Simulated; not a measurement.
# Ca_Cs in CsCaF3 (Pm-3m), charge +1, part 2 of 2

How does the lattice of CsCaF3 (Pm-3m) respond to Ca_Cs at charge +1, and which states lie at the filling edge? The model is a cell of 60 host atoms with 1 Cs taken out and 1 Ca put in.

Plane-wave PAW DFT, PBEsol and r2SCAN; relaxation and single points of a defect supercell at fixed charge in a uniform background.

So far: The starting structure; Relaxing the atoms, PBEsol.

**3. Single point on the relaxed structure**

Level of this step: plane-wave PAW DFT, PBEsol; single point of a charged defect supercell on the structure relaxed with PBEsol.

Defect states can disperse in a cell of this size, so the energy is taken again at a 2×2×2 shifted mesh, on the relaxed structure. This run also reports how far each state near the gap is spread.

The sampling is now a 2×2×2 shifted mesh.

The input, qp1.point/input.yaml:

```yaml
crystal:
  checkpoint: "../qp1.relax.run"
  host: checkpoint
total_charge: 1
basis:
  ecutwfc: 420
  xc_grid: 2
hamiltonian:
  xc: pbesol
kpoints:
  mp_grid: { grid: [2, 2, 2], shift: [0.5, 0.5, 0.5] }
scf:
  occupations: { method: fermi_dirac, width: 0.01 }
  max_iter: 100
output:
  forces: true
  eigenvalues: true
  charged_corrections:
    epsilon: 2.41
    static_epsilon: 9.75
    defect_position: [0.666667, 0.666667, 0.5]
  eigenstates: { localisation: true }
  populations: true
  band_densities: [{ bands: [v1, v1] }, { bands: [c1, c1] }]
  write_density: true
  write_potential: true
  volumetric_format: npy
  elf: true
checkpoint:
  read: "../qp1.relax.run"
  write: "../qp1.point.run"
  compress: false
  write_wavefunctions: false
  write_every: 100000
```

The run is started by

```
> dft run input.yaml --threads 4 --pin off --max-ram 7536MiB --backend cpu --events-out ev --progress --plain --runs-dir out
```

Numbers of over 12 decimals in the logs are rounded to 6 here.

The program printed:

```text
[...]
crystal.checkpoint: the structure is that of <dir>, a `relax` run, at its step 10: its result, under pbesol at a charge of 1 e; 60 atoms read, 0 with a starting moment; crystal.structure_sha256 for this input is
[...]
Crystal: 60 atoms, lattice volume = 1088.937 Å³
Basis set: ecut = 420 eV, 21293 PW (Γ), exchange–correlation on 144×180×128 points (8 copies of the dense FFT grid, shifted against one another)
Bands: 300, of which v1, the nominal top of the filled ones, is band 240 counted from 1 (239 counted from 0)
Symmetry: 1 space group operations
[...]
k-points: 4 of 8 (time reversal used)
[...]
Stability of the state it starts from, as read at its close in the unpolarized treatment: not read negative (Ritz values of 1 − χ₀K, real part plus size of imaginary part, from 1.0 to 1.1, by its mixing steps under no symmetry)
[...]
iter 1 solved again at ethr=1.00e-7 eV; its pass at ethr=3.10e-3 eV (dr2=4.82e-4 eV) is discarded
[...]
SCF iter   4: F=-113694.161782 eV  HF=-113694.161781 eV  |F-HF|=2.48e-8  |Δ(HF+E_count)|=   2.32e-7  Δρ=3.69e-6  dr2=5.77e-8  ethr=2.08e-11  ⟨swp⟩=9.8  Hψ=7745  notcnv=0
SCF 1 converged in 4 iterations: F = -113694.161782 eV  dr2 = 5.77e-8
[...]
SCF converged after 4 iterations
Free energy (F): -113694.161782 eV
[...]
Internal energy: -113694.161782 eV  (E = F + TS)
E sigma→0 (E₀):  -113694.161782 eV
Fermi energy:    6.225473 eV
[...]
--- Forces (eV/Å), atoms counted from 1 ---
  atom   1  Cs    -0.00037719    -0.00119773    -0.00047275
  atom   2  Cs    -0.00168907     0.00273859    -0.00122031
  [... 27 atoms left out ...]
  atom  30  F      0.00087942    -0.00348332    -0.00079766
  [... 7 atoms left out ...]
  atom  38  F      0.00053373    -0.00018862    -0.00078652
  atom  39  F     -0.00265330    -0.00083587    -0.00104908
  [... 2 atoms left out ...]
  atom  42  F      0.00269478     0.00043198     0.00124880
  [... 5 atoms left out ...]
  atom  48  Ca     0.00365198     0.00059704    -0.00386398
  [... 4 atoms left out ...]
  atom  53  F      0.00086738    -0.00331353     0.00048382
  atom  54  F     -0.00143529     0.00376940    -0.00112969
  [... 2 atoms left out ...]
  atom  57  F     -0.00519111     0.00199950     0.00070056
  atom  58  F      0.00171060     0.00194177     0.00039810
  atom  59  F      0.00043554     0.00002541    -0.00029824
  [... 1 atom left out ...]
  max |Σ_I F_I| component: 1.26e-4 eV/Å
--- Charged-cell corrections in eV (Makov–Payne, q = +1.000 e, ε = 2.410 of the electrons, 9.750 with the ions) ---
[...]
E_corr1          = +0.806253  (monopole, q²α_M/2εL)
  F Makov-Payne    = n/a  (the rows are of the electrons' constant alone; dft place-levels tells what screens the charge)
[...]
--- Band table (eV) ---
[...]
[... further k-points left out ...]
--- Löwdin populations: 60 sites ---
  site symbol       q [e]
     0     Cs      8.1071
     1     Cs      8.1074
  [... 27 atoms left out ...]
    29      F      7.7585
  [... 7 atoms left out ...]
    37      F      7.7598
    38      F      7.7597
  [... 2 atoms left out ...]
    41      F      7.7554
  [... 5 atoms left out ...]
    47     Ca      8.2382
  [... 4 atoms left out ...]
    52      F      7.7659
    53      F      7.7662
  [... 2 atoms left out ...]
    56      F      7.7595
    57      F      7.7584
    58      F      7.7670
  [... 1 atom left out ...]
  spilling = 0.008313 (of n_electrons = 480.000000)
--- Band densities, each state counted as filled ---
  window                                       electrons  max residual (eV)  cut levels
  bands: [v1, v1]                               2.000000            7.2e-10           0
  bands: [c1, c1]                               2.000000             2.3e-4           0
```

It took 90 s on 4 threads of Arm Neoverse V2, shared host; peak memory 5.2 GiB.

Under PBEsol at a 2×2×2 shifted mesh the largest force component on this structure is 0.01 eV/Å.

States next to the filling edge at the first k-point, on the run's own zero (eigenstates.tsv). The participation number counts the atoms that a state is spread over, of 60; bands count from 0.

| spin | band | energy (eV) | occupation | participation | largest share on | share |
| --- | --- | --- | --- | --- | --- | --- |
| both | 234 | 2.585 | 2.00 | 15.3 | F59 | 0.17 |
| both | 235 | 2.595 | 2.00 | 15.0 | F41 | 0.18 |
| both | 236 | 2.608 | 2.00 | 22.2 | F41 | 0.09 |
| both | 237 | 2.639 | 2.00 | 17.1 | F23 | 0.12 |
| both | 238 | 2.645 | 2.00 | 16.7 | F23 | 0.10 |
| both | 239 | 2.670 | 2.00 | 11.5 | F56 | 0.14 |
| both | 240 | 9.875 | 0.00 | 14.8 | Ca48 | 0.22 |
| both | 241 | 10.379 | 0.00 | 25.2 | Ca48 | 0.15 |
| both | 242 | 10.572 | 0.00 | 13.9 | Ca48 | 0.23 |
| both | 243 | 10.678 | 0.00 | 5.1 | Ca48 | 0.43 |
| both | 244 | 10.774 | 0.00 | 6.2 | Ca48 | 0.38 |

Under PBEsol at the first k-point of a 2×2×2 shifted mesh, the highest filled state is spread over 12 of 60 atoms, and the lowest empty one, 7.21 eV above it, is spread over 15 of 60 atoms.

Valence electrons by atom (Löwdin), nearest atoms first, with the excess over far atoms of the same element, which can also hold differences between inequivalent host sites (the log counts sites from 0):

| atom | distance from the centre (Å) | electrons | excess |
| --- | --- | --- | --- |
| Ca48 | 0.89 | 8.238 | -0.021 |
| F39 | 2.50 | 7.760 | -0.006 |
| F38 | 2.51 | 7.760 | -0.006 |
| F57 | 2.56 | 7.759 | -0.006 |
| F30 | 2.87 | 7.759 | -0.007 |
| F58 | 2.88 | 7.758 | -0.007 |
| F42 | 3.09 | 7.755 | -0.010 |
| F54 | 3.20 | 7.766 | 0.001 |

Smooth density of the highest filled band in the ab plane at fractional z = 0.500, through the centre, with atoms of Cs and F and Ca within 0.45 Å of it.

Ten steps, logarithmic in the rise over the least value, from '_' (0.00 Å⁻³) to '@' (0.33 Å⁻³), each cell a mean:
```
__________________________________--##%%##--..__________
________________________________..++@@@@**::____________
______________________________..==%%@@##::______________
______________________________..--++==--..______________
________________________________......__________________
________________________________________________________
________________________________________________________
__________________..::::..______________________________
________________..++**++::______________________________
____________..==##@@@@++::______________________________
____________--**@@##--..________________________________
__________..::====--____________________________________
______________..________________________________________
____________________________________......______________
________________________________________________________
________________________________________________________
----::__________________________________________________
**++::______________________________________________..--
==________________________________________________..==**
..________________________________________________..::::
__________________....__________________________________
________________::----..________________________________
________________::::::__________________________________
__________________________________..::----::____________
```
Columns run along a (10.0 Å), rows up along b (12.7 Å). Atoms in or near the plane, at fractional coordinates: Cs at (0.00, 0.00), Cs at (0.33, 0.33), Cs at (0.67, 0.16), F at (0.00, 0.25), F at (0.33, 0.08), F at (0.68, 0.44), Cs at (0.01, 0.49), Cs at (0.34, 0.83), Ca at (0.73, 0.64), F at (0.97, 0.73), F at (0.33, 0.58), F at (0.66, 0.92).

Smooth density of the lowest empty band in the ab plane at fractional z = 0.500, through the centre, with atoms of Cs and F and Ca within 0.45 Å of it.

Ten steps, logarithmic in the rise over the least value, from '_' (0.000 Å⁻³) to '@' (0.083 Å⁻³), each cell a mean:
```
----..__..::::................::::::----........__::--==
::....::::::::::::..______........--****--__::::..__::::
..::::--------::....::::....::..__++%%**::::------::....
::::--------::..::::----..::------::--====++++====----::
..::::----::..::------..::==++++++**********++++==--::..
--..::::::::__..----..::==++****####%%%%####++==--..--==
--__::::::::..______::--++****##%%@@@@@@%%++--::..::****
....::::::::........::--++**##%%@@@@@@%%**%%++::::..::::
::......::::::....::--..==**##%%@@@@%%##@@%%**++++==--::
________..::::::--##%%::--**######**==%%##**##****++--::
----::__..::::----++++..==++******==::::--++**++++==::..
--::::__..::::::..__..--====++++==--..__..--====--..::--
......::::::::::....::::--====--::..==**==__::::....----
....::::::::::..________..::----....==++--__::::....::::
....::::::....__::----::__..::::::........::::::....____
............__..::::----....::::::::::::::::::::........
..______....__......::::__..::::::::::::::::........____
==--____........________..::::::::::....______....____::
--..__....::::....__..............__..::::..__________::
__......::::......____........____::::::::..____________
....::::::......________________..::......____..........
............____::==--____________..____................
__....__....____::--..____............::::::::....____..
..::..____....________..........::::::::::::::..__..--::
```
Columns run along a (10.0 Å), rows up along b (12.7 Å). Atoms in or near the plane, at fractional coordinates: Cs at (0.00, 0.00), Cs at (0.33, 0.33), Cs at (0.67, 0.16), F at (0.00, 0.25), F at (0.33, 0.08), F at (0.68, 0.44), Cs at (0.01, 0.49), Cs at (0.34, 0.83), Ca at (0.73, 0.64), F at (0.97, 0.73), F at (0.33, 0.58), F at (0.66, 0.92).

Valence density in the ab plane at fractional z = 0.500, through the centre, with atoms of Cs and F and Ca within 0.45 Å of it. It is the smooth field of the valence electrons, not physical close to the nuclei.

Ten steps, logarithmic in the rise over the least value, from '0' (0 e/Å³) to '9' (10 e/Å³), each cell a mean:
```
4542000011110000146753112454
4321000123332111379973112344
1100001345554211478741001122
1000013443354211233210000001
4210013544453100000000000124
8520013444431000000000001479
7410001222110000000122213699
4100000011210000002566532466
1100000246641000014788521121
2332112589852000024676310012
5554212588631000012332100134
3454211343210000013442101345
3453100011110000148974112454
5431000123332101369973101345
2210001345554211246531001123
1110013542454200011100000011
6531124544543100000010000024
9842113454421000012332100258
8631001222100001245554211368
3210000011211012453355311234
1110000135642113553454200011
3332101489962113455432000012
5543112589741001222210001245
2453101344210000011221002454
```
Columns run along a (10.0 Å), rows up along b (12.7 Å). Atoms in or near the plane, at fractional coordinates: Cs at (0.00, 0.00), Cs at (0.33, 0.33), Cs at (0.67, 0.16), F at (0.00, 0.25), F at (0.33, 0.08), F at (0.68, 0.44), Cs at (0.01, 0.49), Cs at (0.34, 0.83), Ca at (0.73, 0.64), F at (0.97, 0.73), F at (0.33, 0.58), F at (0.66, 0.92).

**4. Single point on the relaxed structure, r2SCAN**

r2SCAN on the same structure is run to see how far the result rests on the functional, though not on the errors that semilocal functionals share; the sampling changes too, to one point at (¼, ¼, ¼), so differences hold both changes.

The sampling is now one point at (¼, ¼, ¼).

The input, qp1.r2scan/input.yaml:

```yaml
crystal:
  checkpoint: "../qp1.relax.run"
  host: checkpoint
total_charge: 1
basis:
  ecutwfc: 500
  xc_grid: 2
hamiltonian:
  xc: r2scan
kpoints:
  mp_grid: { grid: [1, 1, 1], shift: [0.25, 0.25, 0.25] }
scf:
  occupations: { method: fermi_dirac, width: 0.01 }
  max_iter: 100
output:
  forces: true
  eigenvalues: true
  charged_corrections:
    epsilon: 2.41
    static_epsilon: 9.75
    defect_position: [0.666667, 0.666667, 0.5]
checkpoint:
  write: "../qp1.r2scan.run"
  compress: false
  write_wavefunctions: false
  write_every: 100000
```

The program printed:

```text
[...]
Crystal: 60 atoms, lattice volume = 1088.937 Å³
Basis set: ecut = 500 eV, 27587 PW (Γ), exchange–correlation on 150×192×144 points (8 copies of the dense FFT grid, shifted against one another)
Bands: 300, of which v1, the nominal top of the filled ones, is band 240 counted from 1 (239 counted from 0)
Symmetry: 1 space group operations
[...]
k-points: 1
[...]
SCF iter   1: F=—  HF=-115504.711183 eV  |F-HF|=—  |Δ(HF+E_count)|=         —  Δρ=1.20e-2  dr2=1.44e0  dr2_τ=1.26e0  ethr=1.77e-3  ⟨swp⟩=9.0  Hψ=1471  notcnv=0  defer=44
[...]
SCF iter   3: F=—  HF=-115505.821999 eV  |F-HF|=—  |Δ(HF+E_count)|=   2.52e-3  Δρ=1.88e-3  dr2=2.44e-2  dr2_τ=2.81e-3  ethr=1.63e-5  ⟨swp⟩=4.0  Hψ=484  notcnv=0  defer=31
[...]
Fermi energy:    6.231730 eV
[...]
--- Forces (eV/Å), atoms counted from 1 ---
  atom   1  Cs     0.02138904    -0.03215450     0.02814934
  atom   2  Cs     0.01999945     0.03700459     0.03059040
  [... 27 atoms left out ...]
  atom  30  F      0.02155215    -0.03998807     0.01087569
  [... 7 atoms left out ...]
  atom  38  F     -0.01905484    -0.01958120    -0.01031304
  atom  39  F     -0.02744652     0.02014146    -0.01393342
  [... 2 atoms left out ...]
  atom  42  F      0.03407734     0.00117763    -0.06099069
  [... 5 atoms left out ...]
  atom  48  Ca    -0.14388259    -0.00060810     0.08472215
  [... 4 atoms left out ...]
  atom  53  F     -0.00467174     0.02022424    -0.01824718
  atom  54  F     -0.00652678    -0.02129414    -0.01870384
  [... 2 atoms left out ...]
  atom  57  F      0.01446059     0.00251121     0.03478244
  atom  58  F      0.02013606     0.03829501     0.01158498
  atom  59  F      0.03164325     0.02523831     0.00432299
  [... 1 atom left out ...]
  max |Σ_I F_I| component: 2.42e-2 eV/Å
[...]
E_corr1          = +0.806253  (monopole, q²α_M/2εL)
[...]
--- Band table (eV) ---
[...]
[key lines of the parts left out:]
SCF converged after 8 iterations
Free energy (F): -115505.817582 eV
```

The job ended after 35 s (4 threads; peak memory 2.6 GiB).

Under r2SCAN at one point at (¼, ¼, ¼) the largest force component on this structure is 0.14 eV/Å, so it isn't at rest in these settings. Filled and empty levels lie 7.98 eV apart, against 7.21 eV under PBEsol at the same k-points.

From the caveats of place-levels on the PBEsol run of this state at a 2×2×2 shifted mesh, each cut to its opening words:

- charge +1: it parts from the run at its places by a charge that spreads by about 2.1 Å along one vector (1.6 Å or more is wide), by its potential at epsilon 2.41, taken [...]
- charge +1: the far atoms show a dipole or second moment of the defect's charge, for which the correction takes or leaves out 0.054 eV: further moments aren't read, and [...]
- charge +1: its displacements don't fall off away from the defect: farther atoms stand 0.07 Å off the host's places

**5. Summary of results**

| Quantity | Value |
| --- | --- |
| charge | +1 |
| total moment | none, the run has no spin polarisation |
| energy gained in the first finished relaxation of this state as set up | 2.59 eV, from the randomly displaced start |
| largest displacement from the ideal sites (PBEsol) | 0.90 Å |
| neighbours of Ca48 (PBEsol) | F 2.26, F 2.35, F 2.36, F 2.37, F 2.39, F 2.40 Å |
| move of Ca48 off its site | 0.90 Å |
| highest filled state at the first k-point | spread over 12 of 60 atoms |
| lowest empty state at the first k-point | 7.21 eV above it, spread over 15 of 60 atoms |

What this shows: At charge +1 the cell relaxes by 2.59 eV from its start (a figure that depends in part on that start) in its first finished relaxation; after the last one (PBEsol) atoms stand up to 0.90 Å from the ideal sites; at the first k-point the highest filled state is spread over 12 of 60 atoms and the lowest empty one lies 7.21 eV above it. place-levels (PBEsol) holds charge +1 at 0 μB, and puts (+1/0) at 6.48 eV above the valence top, with a gap of 7.10 eV. The energy fell by 2.585 eV from the randomly displaced start; against the sites as typed, Ca48 ends farthest off, by 0.90 Å, once the mean shift is taken out. Ca48 ends 0.89 Å from where it was put, so the defect's name tells the start alone. Against a neutral run at the same places, place-levels reads the difference in charge as wide (2.05 Å where it is widest against the cell, wide from 1.56 Å); the carrier so read can be that of either run. Keep in mind: the images are only 9.0 Å apart; PBEsol makes the gap too small and tends to spread out bound carriers; spin–orbit coupling, which can matter with heavy atoms, is left out.

[Logs are printed without paths, hosts, clocks, repeated set-up lines and the standing remarks that a program may print on its own settings, such as how far it seeks lower states.]

[Hosts, paths, dates, database ids (printed as entryN), source tags and the programs' standing remarks are cut or masked in the printed files.]

[A defect's name tells the site on which it was built; relaxed atoms can leave that site.]

[For some hosts the program warned that the k-mesh of the response run may be too coarse for force constants and the static dielectric constant; such warnings are not shown here.]
